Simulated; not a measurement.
# Li_i (4-fold void) (−1) in a 88-atom cell of Li5SbO5 (C2/m)

Aim: the structure, spin and electronic states of Li_i (4-fold void) in Li5SbO5 (C2/m) with charge −1. The model is a cell of 88 host atoms with 1 Li put in.

Calculated with an electronic-structure code; plane-wave PAW DFT, PBEsol and r2SCAN; relaxation and single points of a defect supercell at fixed charge in a uniform background.

## (1) Starting point

The cell holds 89 atoms: 41 Li, 8 Sb and 40 O. Its edges and angles: a = 10.478 Å, b = 10.478 Å, c = 11.601 Å, α = 107.4°, β = 107.4°, γ = 45.2°. It derives from Li5SbO5 (space group C2/m). Nearest the centre at fractional (0.243, 0.243, 0.294): Li89 at 0.00 Å, Li1 at 2.08 Å, Li3 at 2.08 Å, Li24 at 2.09 Å, Li46 at 2.09 Å, O19 at 2.35 Å, Li4 at 2.59 Å, O53 at 2.60 Å. The cell carries charge −1.

Known beforehand: the electronic dielectric constant, (3.28, 3.42, 3.24), and the static one, principal values (10.17, 11.71, 14.19), from a response run on this crystal (DFPT, PBEsol) at that run's own cell.

The cell's shortest repeat is 8.1 Å.

## (2) Relaxing the atoms, PBEsol

Random displacements of about 0.05 Å break the site symmetry at the start, so that the relaxation can reach a distorted minimum if there is one. Forces are taken at one point at (¼, ¼, ¼). The cell holds 1 electron more than the neutral one, with a uniform background that keeps it neutral on the whole.

Contents of qm1.relax/input.yaml:

```yaml
crystal:
  lattice:
    - [9.67252098, -4.02857631, -0.00426999]
    - [9.67252098, 4.02857631, -0.00426999]
    - [-3.76185093, 0.0, 10.97365032]
  atoms:
    - { symbol: Li, position: [0.14416166, 0.14416166, 0.32854629] }
    - { symbol: Li, position: [0.0, 0.0, 0.25] }
    - { symbol: Li, position: [0.34427385, 0.34427385, 0.43001391] }
    - { symbol: Li, position: [0.15572615, 0.15572615, 0.06998609] }
    - { symbol: Li, position: [0.35583834, 0.35583834, 0.17145371] }
    - { symbol: Sb, position: [0.0, 0.0, 0.0] }
    - { symbol: O, position: [0.07251339, 0.07251339, 0.41288109] }
    - { symbol: O, position: [0.25, 0.25, 0.0] }
    - { symbol: O, position: [0.42104472, 0.42104472, 0.34073076] }
    - { symbol: O, position: [0.07895528, 0.07895528, 0.15926924] }
    - { symbol: O, position: [0.42748661, 0.42748661, 0.08711891] }
    - { symbol: Li, position: [0.14416166, 0.14416166, 0.82854629] }
    - { symbol: Li, position: [0.0, 0.0, 0.75] }
    - { symbol: Li, position: [0.34427385, 0.34427385, 0.93001391] }
    - { symbol: Li, position: [0.15572615, 0.15572615, 0.56998609] }
    - { symbol: Li, position: [0.35583834, 0.35583834, 0.67145371] }
    - { symbol: Sb, position: [0.0, 0.0, 0.5] }
    - { symbol: O, position: [0.07251339, 0.07251339, 0.91288109] }
    - { symbol: O, position: [0.25, 0.25, 0.5] }
    - { symbol: O, position: [0.42104472, 0.42104472, 0.84073076] }
    - { symbol: O, position: [0.07895528, 0.07895528, 0.65926924] }
    - { symbol: O, position: [0.42748661, 0.42748661, 0.58711891] }
    - { symbol: Li, position: [0.14416166, 0.64416166, 0.32854629] }
    - { symbol: Li, position: [0.0, 0.5, 0.25] }
    - { symbol: Li, position: [0.34427385, 0.84427385, 0.43001391] }
    - { symbol: Li, position: [0.15572615, 0.65572615, 0.06998609] }
    - { symbol: Li, position: [0.35583834, 0.85583834, 0.17145371] }
    - { symbol: Sb, position: [0.0, 0.5, 0.0] }
    - { symbol: O, position: [0.07251339, 0.57251339, 0.41288109] }
    - { symbol: O, position: [0.25, 0.75, 0.0] }
    - { symbol: O, position: [0.42104472, 0.92104472, 0.34073076] }
    - { symbol: O, position: [0.07895528, 0.57895528, 0.15926924] }
    - { symbol: O, position: [0.42748661, 0.92748661, 0.08711891] }
    - { symbol: Li, position: [0.14416166, 0.64416166, 0.82854629] }
    - { symbol: Li, position: [0.0, 0.5, 0.75] }
    - { symbol: Li, position: [0.34427385, 0.84427385, 0.93001391] }
    - { symbol: Li, position: [0.15572615, 0.65572615, 0.56998609] }
    - { symbol: Li, position: [0.35583834, 0.85583834, 0.67145371] }
    - { symbol: Sb, position: [0.0, 0.5, 0.5] }
    - { symbol: O, position: [0.07251339, 0.57251339, 0.91288109] }
    - { symbol: O, position: [0.25, 0.75, 0.5] }
    - { symbol: O, position: [0.42104472, 0.92104472, 0.84073076] }
    - { symbol: O, position: [0.07895528, 0.57895528, 0.65926924] }
    - { symbol: O, position: [0.42748661, 0.92748661, 0.58711891] }
    - { symbol: Li, position: [0.64416166, 0.14416166, 0.32854629] }
    - { symbol: Li, position: [0.5, 0.0, 0.25] }
    - { symbol: Li, position: [0.84427385, 0.34427385, 0.43001391] }
    - { symbol: Li, position: [0.65572615, 0.15572615, 0.06998609] }
    - { symbol: Li, position: [0.85583834, 0.35583834, 0.17145371] }
    - { symbol: Sb, position: [0.5, 0.0, 0.0] }
    - { symbol: O, position: [0.57251339, 0.07251339, 0.41288109] }
    - { symbol: O, position: [0.75, 0.25, 0.0] }
    - { symbol: O, position: [0.92104472, 0.42104472, 0.34073076] }
    - { symbol: O, position: [0.57895528, 0.07895528, 0.15926924] }
    - { symbol: O, position: [0.92748661, 0.42748661, 0.08711891] }
    - { symbol: Li, position: [0.64416166, 0.14416166, 0.82854629] }
    - { symbol: Li, position: [0.5, 0.0, 0.75] }
    - { symbol: Li, position: [0.84427385, 0.34427385, 0.93001391] }
    - { symbol: Li, position: [0.65572615, 0.15572615, 0.56998609] }
    - { symbol: Li, position: [0.85583834, 0.35583834, 0.67145371] }
    - { symbol: Sb, position: [0.5, 0.0, 0.5] }
    - { symbol: O, position: [0.57251339, 0.07251339, 0.91288109] }
    - { symbol: O, position: [0.75, 0.25, 0.5] }
    - { symbol: O, position: [0.92104472, 0.42104472, 0.84073076] }
    - { symbol: O, position: [0.57895528, 0.07895528, 0.65926924] }
    - { symbol: O, position: [0.92748661, 0.42748661, 0.58711891] }
    - { symbol: Li, position: [0.64416166, 0.64416166, 0.32854629] }
    - { symbol: Li, position: [0.5, 0.5, 0.25] }
    - { symbol: Li, position: [0.84427385, 0.84427385, 0.43001391] }
    - { symbol: Li, position: [0.65572615, 0.65572615, 0.06998609] }
    - { symbol: Li, position: [0.85583834, 0.85583834, 0.17145371] }
    - { symbol: Sb, position: [0.5, 0.5, 0.0] }
    - { symbol: O, position: [0.57251339, 0.57251339, 0.41288109] }
    - { symbol: O, position: [0.75, 0.75, 0.0] }
    - { symbol: O, position: [0.92104472, 0.92104472, 0.34073076] }
    - { symbol: O, position: [0.57895528, 0.57895528, 0.15926924] }
    - { symbol: O, position: [0.92748661, 0.92748661, 0.08711891] }
    - { symbol: Li, position: [0.64416166, 0.64416166, 0.82854629] }
    - { symbol: Li, position: [0.5, 0.5, 0.75] }
    - { symbol: Li, position: [0.84427385, 0.84427385, 0.93001391] }
    - { symbol: Li, position: [0.65572615, 0.65572615, 0.56998609] }
    - { symbol: Li, position: [0.85583834, 0.85583834, 0.67145371] }
    - { symbol: Sb, position: [0.5, 0.5, 0.5] }
    - { symbol: O, position: [0.57251339, 0.57251339, 0.91288109] }
    - { symbol: O, position: [0.75, 0.75, 0.5] }
    - { symbol: O, position: [0.92104472, 0.92104472, 0.84073076] }
    - { symbol: O, position: [0.57895528, 0.57895528, 0.65926924] }
    - { symbol: O, position: [0.92748661, 0.92748661, 0.58711891] }
    - { symbol: Li, position: [0.242796, 0.242796, 0.293623] }
  host:
    repeats: [2, 2, 2]
    atoms:
      - { symbol: Li, position: [0.28832333, 0.28832333, 0.65709259] }
      - { symbol: Li, position: [0.0, 0.0, 0.5] }
      # ... 9 more atoms of the perfect host
total_charge: -1
basis:
  ecutwfc: 420
  xc_grid: 2
hamiltonian:
  xc: pbesol
kpoints:
  mp_grid: { grid: [1, 1, 1], shift: [0.25, 0.25, 0.25] }
scf:
  occupations: { method: fixed }
  max_iter: 100
output:
  forces: true
  charged_corrections:
    epsilon: [3.28, 3.42, 3.24]
    static_epsilon: [[14.06, 0.0, 0.71], [0.0, 11.71, 0.0], [0.71, 0.0, 10.3]]
    defect_position: [0.242796, 0.242796, 0.293623]
relax:
  f_tol: 0.02
  max_steps: 80
  random_displacement: { amplitude: 0.05, seed: 9431 }
checkpoint:
  write: "../qm1.relax.run"
  compress: false
  write_wavefunctions: true
  write_every: 100000
```

On the command line:

```sh
> dft run input.yaml --threads 4 --pin off --max-ram 7536MiB --backend cpu --events-out ev --progress --plain --runs-dir out
```

Numbers of over 12 decimals in the logs are rounded to 6 here.

The log of the run:

```text
[... repeated set-up lines and file paths are left out, and long positions are rounded to six places ...]
Engine: dft, aarch64-unknown-linux-gnu
Pseudopotentials: kind: paw
Pseudopotential: Li, paw, valence charge 3, recommended cutoff 420 eV (normal), Li.paw
Pseudopotential: Sb, paw, valence charge 15, recommended cutoff 420 eV (normal), Sb.paw
Pseudopotential: O, paw, valence charge 6, recommended cutoff 420 eV (normal), O.paw
Functional definition: PBEsol
  exchange = pbesol_x
  correlation = pbesol_c
Crystal: 89 atoms, lattice volume = 855.080 Å³
Basis set: ecut = 420 eV, 16739 PW (Γ), exchange–correlation on 144×144×160 points (8 copies of the dense FFT grid, shifted against one another)
Bands: 331, of which v1, the nominal top of the filled ones, is band 242 counted from 1 (241 counted from 0)
Symmetry: 1 space group operations
k-points: 1
Non-local potential: Li, projectors of the file, l = 0: 3, l = 1: 2, l = 2: 1
Non-local potential: Sb, projectors of the file, l = 0: 2, l = 1: 2, l = 2: 2, l = 3: 2
Non-local potential: O, projectors of the file, l = 0: 2, l = 1: 2, l = 2: 1
PAW form: soft (Blöchl's): semilocal exchange-correlation on the pseudo side does not see the compensation charge
PAW frozen core: Sb, regenerated for the run's functional, and the local potential with it (the file was generated under x = pbe(κ = 0.804, μ = 0.219515), c = pbe(β = 0.066725))
PAW frozen core: O, regenerated for the run's functional, and the local potential with it (the file was generated under x = pbe(κ = 0.804, μ = 0.219515), c = pbe(β = 0.066725))
PAW one-centre angular grid: Li, 110 points (default); XC on 64 Gauss nodes
PAW one-centre angular grid: Sb, 590 points (default); XC on 64 Gauss nodes
PAW one-centre angular grid: O, 110 points (default); XC on 64 Gauss nodes
Initial density: superposition of atomic densities (neutral atoms scaled as one to the charged cell's electrons: chi_scale 0, normalization atom), corrected by the library's trained network
Initial wavefunctions: pseudopotential atomic-orbital guess
Functional: x = pbesol(κ = 0.804, μ = 0.123457), c = pbesol(β = 0.046)
SCF iter   1: F=—  HF=-82076.877169 eV  |F-HF|=—  |Δ(HF+E_count)|=         —  Δρ=2.05e-2  dr2=6.99e0  ethr=1.77e-3  ⟨swp⟩=5.0  Hψ=1031  notcnv=0  defer=86
preconditioner: auto → Resta (q_TF=auto, 2.481 Å⁻¹)  ε∞=3.3  [insulator: Δε(μ)=0.514 eV  Ē_g=15.159 eV  n_scr=214 (ndim 8)  ℏωp=22.8 eV  f_vac=0.076  ε∞_Penn≈3.3]
SCF iter   2: F=—  HF=-82075.894209 eV  |F-HF|=—  |Δ(HF+E_count)|=   9.83e-1  Δρ=7.54e-3  dr2=9.32e-1  ethr=1.44e-3  ⟨swp⟩=2.0  Hψ=423  notcnv=0  defer=85
SCF iter   3: F=—  HF=-82075.751400 eV  |F-HF|=—  |Δ(HF+E_count)|=   1.43e-1  Δρ=3.24e-3  dr2=8.62e-2  ethr=1.93e-4  ⟨swp⟩=2.0  Hψ=344  notcnv=0  defer=87
SCF iter   4: F=—  HF=-82075.740153 eV  |F-HF|=—  |Δ(HF+E_count)|=   1.12e-2  Δρ=1.80e-3  dr2=3.69e-2  ethr=1.78e-5  ⟨swp⟩=2.0  Hψ=442  notcnv=0  defer=87
SCF iter   5: F=—  HF=-82075.736186 eV  |F-HF|=—  |Δ(HF+E_count)|=   3.97e-3  Δρ=6.55e-4  dr2=8.43e-3  ethr=7.63e-6  ⟨swp⟩=2.0  Hψ=335  notcnv=0  defer=87
SCF iter   6: F=—  HF=-82075.734840 eV  |F-HF|=—  |Δ(HF+E_count)|=   1.35e-3  Δρ=2.33e-4  dr2=8.33e-4  ethr=1.74e-6  ⟨swp⟩=2.0  Hψ=332  notcnv=0  defer=87
SCF iter   7: F=—  HF=-82075.735001 eV  |F-HF|=—  |Δ(HF+E_count)|=   1.61e-4  Δρ=1.13e-4  dr2=2.61e-4  ethr=1.72e-7  ⟨swp⟩=2.0  Hψ=366  notcnv=0  defer=87
SCF iter   8: F=—  HF=-82075.735044 eV  |F-HF|=—  |Δ(HF+E_count)|=   4.29e-5  Δρ=7.11e-5  dr2=4.51e-5  ethr=5.40e-8  ⟨swp⟩=2.0  Hψ=358  notcnv=0  defer=87
SCF iter   9: F=-82075.735056 eV  HF=-82075.735054 eV  |F-HF|=1.81e-6  |Δ(HF+E_count)|=   9.92e-6  Δρ=2.68e-5  dr2=8.14e-6  ethr=2.07e-9  ⟨swp⟩=4.0  Hψ=978  notcnv=0
SCF 1 converged in 9 iterations: F = -82075.735056 eV  dr2 = 8.14e-6
  greatest PAW one-centre occupation: 1.000 electrons in one spin orbital (limit 2), on the Li atom at site 24 (counted from 0), in its partial waves of l = 0
relax step   1: F+E_penalty+E_count = -82075.73505606 eV  Δ(F+E_penalty+E_count) = +0.000e0 eV  max|allowed force component| = 2.442e0 eV/Å  Δτ_max = 0.0000 Å  (9 SCF iters, dr2 threshold 1.00e-5 eV, accepted)
[...]
relax step   2: F+E_penalty+E_count = -82077.30633227 eV  Δ(F+E_penalty+E_count) = -1.571e0 eV  max|allowed force component| = 9.848e-1 eV/Å  Δτ_max = 0.1476 Å  (7 SCF iters, dr2 threshold 1.00e-4 eV, accepted)
relax step   3: F+E_penalty+E_count = -82077.85961862 eV  Δ(F+E_penalty+E_count) = -5.533e-1 eV  max|allowed force component| = 4.538e-1 eV/Å  Δτ_max = 0.1936 Å  (7 SCF iters, dr2 threshold 6.06e-5 eV, accepted)
relax step   4: F+E_penalty+E_count = -82078.09812134 eV  Δ(F+E_penalty+E_count) = -2.385e-1 eV  max|allowed force component| = 2.431e-1 eV/Å  Δτ_max = 0.2000 Å  (7 SCF iters, dr2 threshold 3.35e-5 eV, accepted)
relax step   5: F+E_penalty+E_count = -82078.27951768 eV  Δ(F+E_penalty+E_count) = -1.814e-1 eV  max|allowed force component| = 4.731e-1 eV/Å  Δτ_max = 0.1953 Å  (8 SCF iters, dr2 threshold 1.26e-5 eV, accepted)
relax step   6: F+E_penalty+E_count = -82078.33073793 eV  Δ(F+E_penalty+E_count) = -5.122e-2 eV  max|allowed force component| = 6.395e-1 eV/Å  Δτ_max = 0.1789 Å  (7 SCF iters, dr2 threshold 6.43e-5 eV, accepted)
[...]
relax step  21: F+E_penalty+E_count = -82078.91479835 eV  Δ(F+E_penalty+E_count) = -2.527e-2 eV  max|allowed force component| = 1.012e-1 eV/Å  Δτ_max = 0.0398 Å  (9 SCF iters, accepted)
relax step  22: F+E_penalty+E_count = -82078.93042219 eV  Δ(F+E_penalty+E_count) = -1.562e-2 eV  max|allowed force component| = 1.352e-1 eV/Å  Δτ_max = 0.1000 Å  (7 SCF iters, dr2 threshold 4.02e-6 eV, accepted)
relax step  23: F+E_penalty+E_count = -82078.93584760 eV  Δ(F+E_penalty+E_count) = -5.425e-3 eV  max|allowed force component| = 7.736e-2 eV/Å  Δτ_max = 0.0629 Å  (6 SCF iters, dr2 threshold 7.18e-6 eV, accepted)
relax step  24: F+E_penalty+E_count = -82078.92678863 eV  Δ(F+E_penalty+E_count) = +9.059e-3 eV  max|allowed force component| = 3.787e-1 eV/Å  Δτ_max = 0.2000 Å  (9 SCF iters, dr2 threshold 1.96e-6 eV, rejected (line search))
relax step  25: F+E_penalty+E_count = -82078.95404652 eV  Δ(F+E_penalty+E_count) = -1.820e-2 eV  max|allowed force component| = 6.059e-2 eV/Å  Δτ_max = 0.0972 Å  (9 SCF iters, accepted)
relax step  26: F+E_penalty+E_count = -82078.96079573 eV  Δ(F+E_penalty+E_count) = -6.749e-3 eV  max|allowed force component| = 6.683e-2 eV/Å  Δτ_max = 0.0980 Å  (7 SCF iters, dr2 threshold 1.20e-6 eV, accepted)
relax step  27: F+E_penalty+E_count = -82078.96162584 eV  Δ(F+E_penalty+E_count) = -8.301e-4 eV  max|allowed force component| = 1.300e-1 eV/Å  Δτ_max = 0.0850 Å  (7 SCF iters, dr2 threshold 2.74e-6 eV, accepted)
relax step  28: F+E_penalty+E_count = -82078.96829522 eV  Δ(F+E_penalty+E_count) = -6.669e-3 eV  max|allowed force component| = 8.022e-2 eV/Å  Δτ_max = 0.0182 Å  (5 SCF iters, dr2 threshold 1.69e-5 eV, accepted)
relax step  29: F+E_penalty+E_count = -82078.96950810 eV  Δ(F+E_penalty+E_count) = -1.213e-3 eV  max|allowed force component| = 3.745e-2 eV/Å  Δτ_max = 0.0169 Å  (6 SCF iters, dr2 threshold 2.45e-6 eV, accepted)
[...]
relax step  30: F+E_penalty+E_count = -82078.97009764 eV  Δ(F+E_penalty+E_count) = -5.895e-4 eV  max|allowed force component| = 1.487e-2 eV/Å  Δτ_max = 0.0072 Å  (6 SCF iters, accepted)
NSCF: frozen V_eff on 1 k-points
the band table was solved once a step of the walk had ended and its energy, with any forces and stress, was formed, with the checks that follow a solve (1525 applications of the Hamiltonian). They found nothing against the state; [...]
SCF converged after 6 iterations
Free energy (F): -82078.970098 eV
Harris-Foulkes:  -82078.970098 eV  (|F-HF|=2.11e-8)
Internal energy: -82078.970098 eV  (E = F + TS)
E sigma→0 (E₀):  -82078.970098 eV
Fermi energy:    7.100374 eV
--- Per-component energies (eV) ---
  E_band       = -5089.057638
  E_kinetic    = 9676.504947
  E_local      = -35542.231472  (includes V_loc(G=0)·N_el)
  E_nonlocal   = 3564.626703
  E_hartree    = 14173.215150
  E_xc         = -4505.137421
  E_vxc        = -5154.284007  (∫ρ·V_xc dr)
  E_paw        = -42969.472167  (= ΣΔE_a)
  E_vpaw       = -5980.204521  (= ΣTr[D̂ρ^β])
  E_aug_tail   = 0.098755  (compensation charges beyond the density's cutoff)
  E_ewald      = -26480.640964
  E_core_change = 4.066372  (= ΣΔE_core)
  E_smearing   = -0.000000  (= −TS)
  E_closure    = 0.000000  (closes the sum)
  E_deformation_potential = -16.672624  (in the stress; not in F)
  Σ components = -82078.970098   (vs F -82078.970098, Δ=0.00e0)
--- Forces (eV/Å), atoms counted from 1 ---
  atom   1  Li     0.00180322    -0.00334465     0.00340715
  atom   2  Li     0.00014930    -0.00144257     0.00303968
  atom   3  Li    -0.00533794    -0.00130995     0.00335018
  atom   4  Li    -0.00077532     0.00155942    -0.00021769
  [... 14 atoms left out ...]
  atom  19  O     -0.00068251     0.00074997     0.00617002
  [... 4 atoms left out ...]
  atom  24  Li     0.00096003     0.00117103     0.00179351
  [... 4 atoms left out ...]
  atom  29  O      0.00713716    -0.00332466    -0.00256520
  [... 1 atom left out ...]
  atom  31  O     -0.00306609     0.00230645    -0.00594294
  [... 14 atoms left out ...]
  atom  46  Li    -0.00180363    -0.00126778     0.00326230
  [... 6 atoms left out ...]
  atom  53  O     -0.00202017    -0.00022292    -0.00695060
  [... 35 atoms left out ...]
  atom  89  Li     0.00311851    -0.00156509    -0.00180945
  max |Σ_I F_I| component: 6.28e-5 eV/Å
--- Charged-cell corrections in eV (Makov–Payne, q = -1.000 e, ε = [[14.060, 0.000, 0.710], [0.000, 11.710, 0.000], [0.710, 0.000, 10.300]]) ---
  F (periodic)     = -82078.970098  (uncorrected; the corrections below are reported, never added to it)
  E_corr1          = +0.174125  (monopole, q²α_M/2ε̄L, of the cell on which ε is isotropic)
  F Makov-Payne    = -82078.795972  (F + E_corr1; no measured alignment; for a localised charge, not one spread in a band: unchecked)
  no potential alignment in this run, which stands beside a crystal: run the host's input off dft write-host-input, and read the two finished runs by dft place-levels (neither reads a slab, a wire or a sheet, whose cell leaves a vacuum)
--- Band table (eV) ---
  k-point 0: bands = ["-37.7416", "-37.7215", "-37.6544", "-37.6182", [... 323 left out ...] "17.3544", "17.4201", "17.4567", "17.5488"]
--- Relaxed structure (30 steps of the walk, 26 accepted, 0 SCFs on fresh bases) ---
  F+E_penalty+E_count = -82078.97009764 eV   max|allowed force component| = 1.487e-2 eV/Å
  atoms:
    - { symbol: Li, position: [0.102384, 0.140950, 0.313757] }
    - { symbol: Li, position: [-0.010042, -0.007253, 0.249848] }
    - { symbol: Li, position: [0.343452, 0.380185, 0.433693] }
    - { symbol: Li, position: [0.163153, 0.151850, 0.074714] }
    [... 14 atoms left out ...]
    - { symbol: O, position: [0.247114, 0.261356, 0.536795] }
    [... 4 atoms left out ...]
    - { symbol: Li, position: [-0.046935, 0.537513, 0.262196] }
    [... 4 atoms left out ...]
    - { symbol: O, position: [0.095948, 0.548653, 0.407364] }
    [... 1 atom left out ...]
    - { symbol: O, position: [0.344538, 0.998558, 0.338242] }
    [... 14 atoms left out ...]
    - { symbol: Li, position: [0.529210, -0.026277, 0.255337] }
    [... 6 atoms left out ...]
    - { symbol: O, position: [0.944565, 0.391773, 0.334672] }
    [... 35 atoms left out ...]
    - { symbol: Li, position: [0.206874, 0.272004, 0.362864] }
```

It took 7.8 min on 4 threads of Arm Neoverse V1, shared host; peak memory 1.9 GiB; 30 min of CPU time.

Relaxation path (22 of 30):

| step | energy less that of the first step (eV) | largest force component (eV/Å) |
| --- | --- | --- |
| 1 | 0.0000 | 2.4420 |
| 2 | -1.5713 | 0.9848 |
| 4 | -2.3631 | 0.2431 |
| 5 | -2.5445 | 0.4731 |
| 7 | -2.5908 | 0.5736 |
| 8 | -2.6733 | 0.1024 |
| 9 | -2.6993 | 0.0784 |
| 11 | -2.7365 | 0.2414 |
| 12 | -2.8515 | 0.4553 |
| 13 | -2.8986 | 0.2618 |
| 15 | -3.0033 | 0.2567 |
| 16 | -3.0924 | 0.2033 |
| 18 | -3.1544 | 0.2651 |
| 19 | -3.1545 | 0.1615 |
| 20 | -3.1544 | 0.2655 |
| 22 | -3.1954 | 0.1352 |
| 23 | -3.2008 | 0.0774 |
| 24 | -3.1917 | 0.3787 |
| 26 | -3.2257 | 0.0668 |
| 27 | -3.2266 | 0.1300 |
| 29 | -3.2345 | 0.0375 |
| 30 | -3.2350 | 0.0149 |

Relaxation steps 7, 18, 20, 24 were tried and not accepted.

The atoms that moved most (Å, from the sites as typed, ahead of the random displacement, the mean shift of all atoms taken out):

```csv
atom,dx,dy,dz,length
O85,0.352,0.394,-1.302,1.405
Li89,-0.322,0.258,0.760,0.865
O31,0.022,0.616,-0.027,0.617
O51,0.035,0.530,-0.073,0.536
Li1,-0.376,0.151,-0.162,0.436
O19,-0.053,0.053,0.404,0.411
Li24,-0.134,0.335,0.134,0.385
Li3,0.329,0.143,0.041,0.361
```

The largest force component ends at 0.0149 eV/Å, within the tolerance of 0.02 eV/Å. The energy fell by 3.24 eV, counted from the randomly displaced start.

Neighbours of Li89 at the end:

| atom | distance (Å) |
| --- | --- |
| O19 | 1.954 |
| O53 | 2.021 |
| O31 | 2.075 |
| Li1 | 2.164 |
| O29 | 2.176 |
| Li3 | 2.243 |
| O51 | 2.316 |
| Li24 | 2.416 |

(Part 1 of 3 ends here.)

[Logs are printed without paths, hosts, clocks, repeated set-up lines and the standing remarks that a program may print on its own settings, such as how far it seeks lower states.]

[Hosts, paths, dates, database ids (printed as entryN), source tags and the programs' standing remarks are cut or masked in the printed files.]

[A defect's name tells the site on which it was built; relaxed atoms can leave that site.]

[For some hosts the program warned that the k-mesh of the response run may be too coarse for force constants and the static dielectric constant; such warnings are not shown here.]
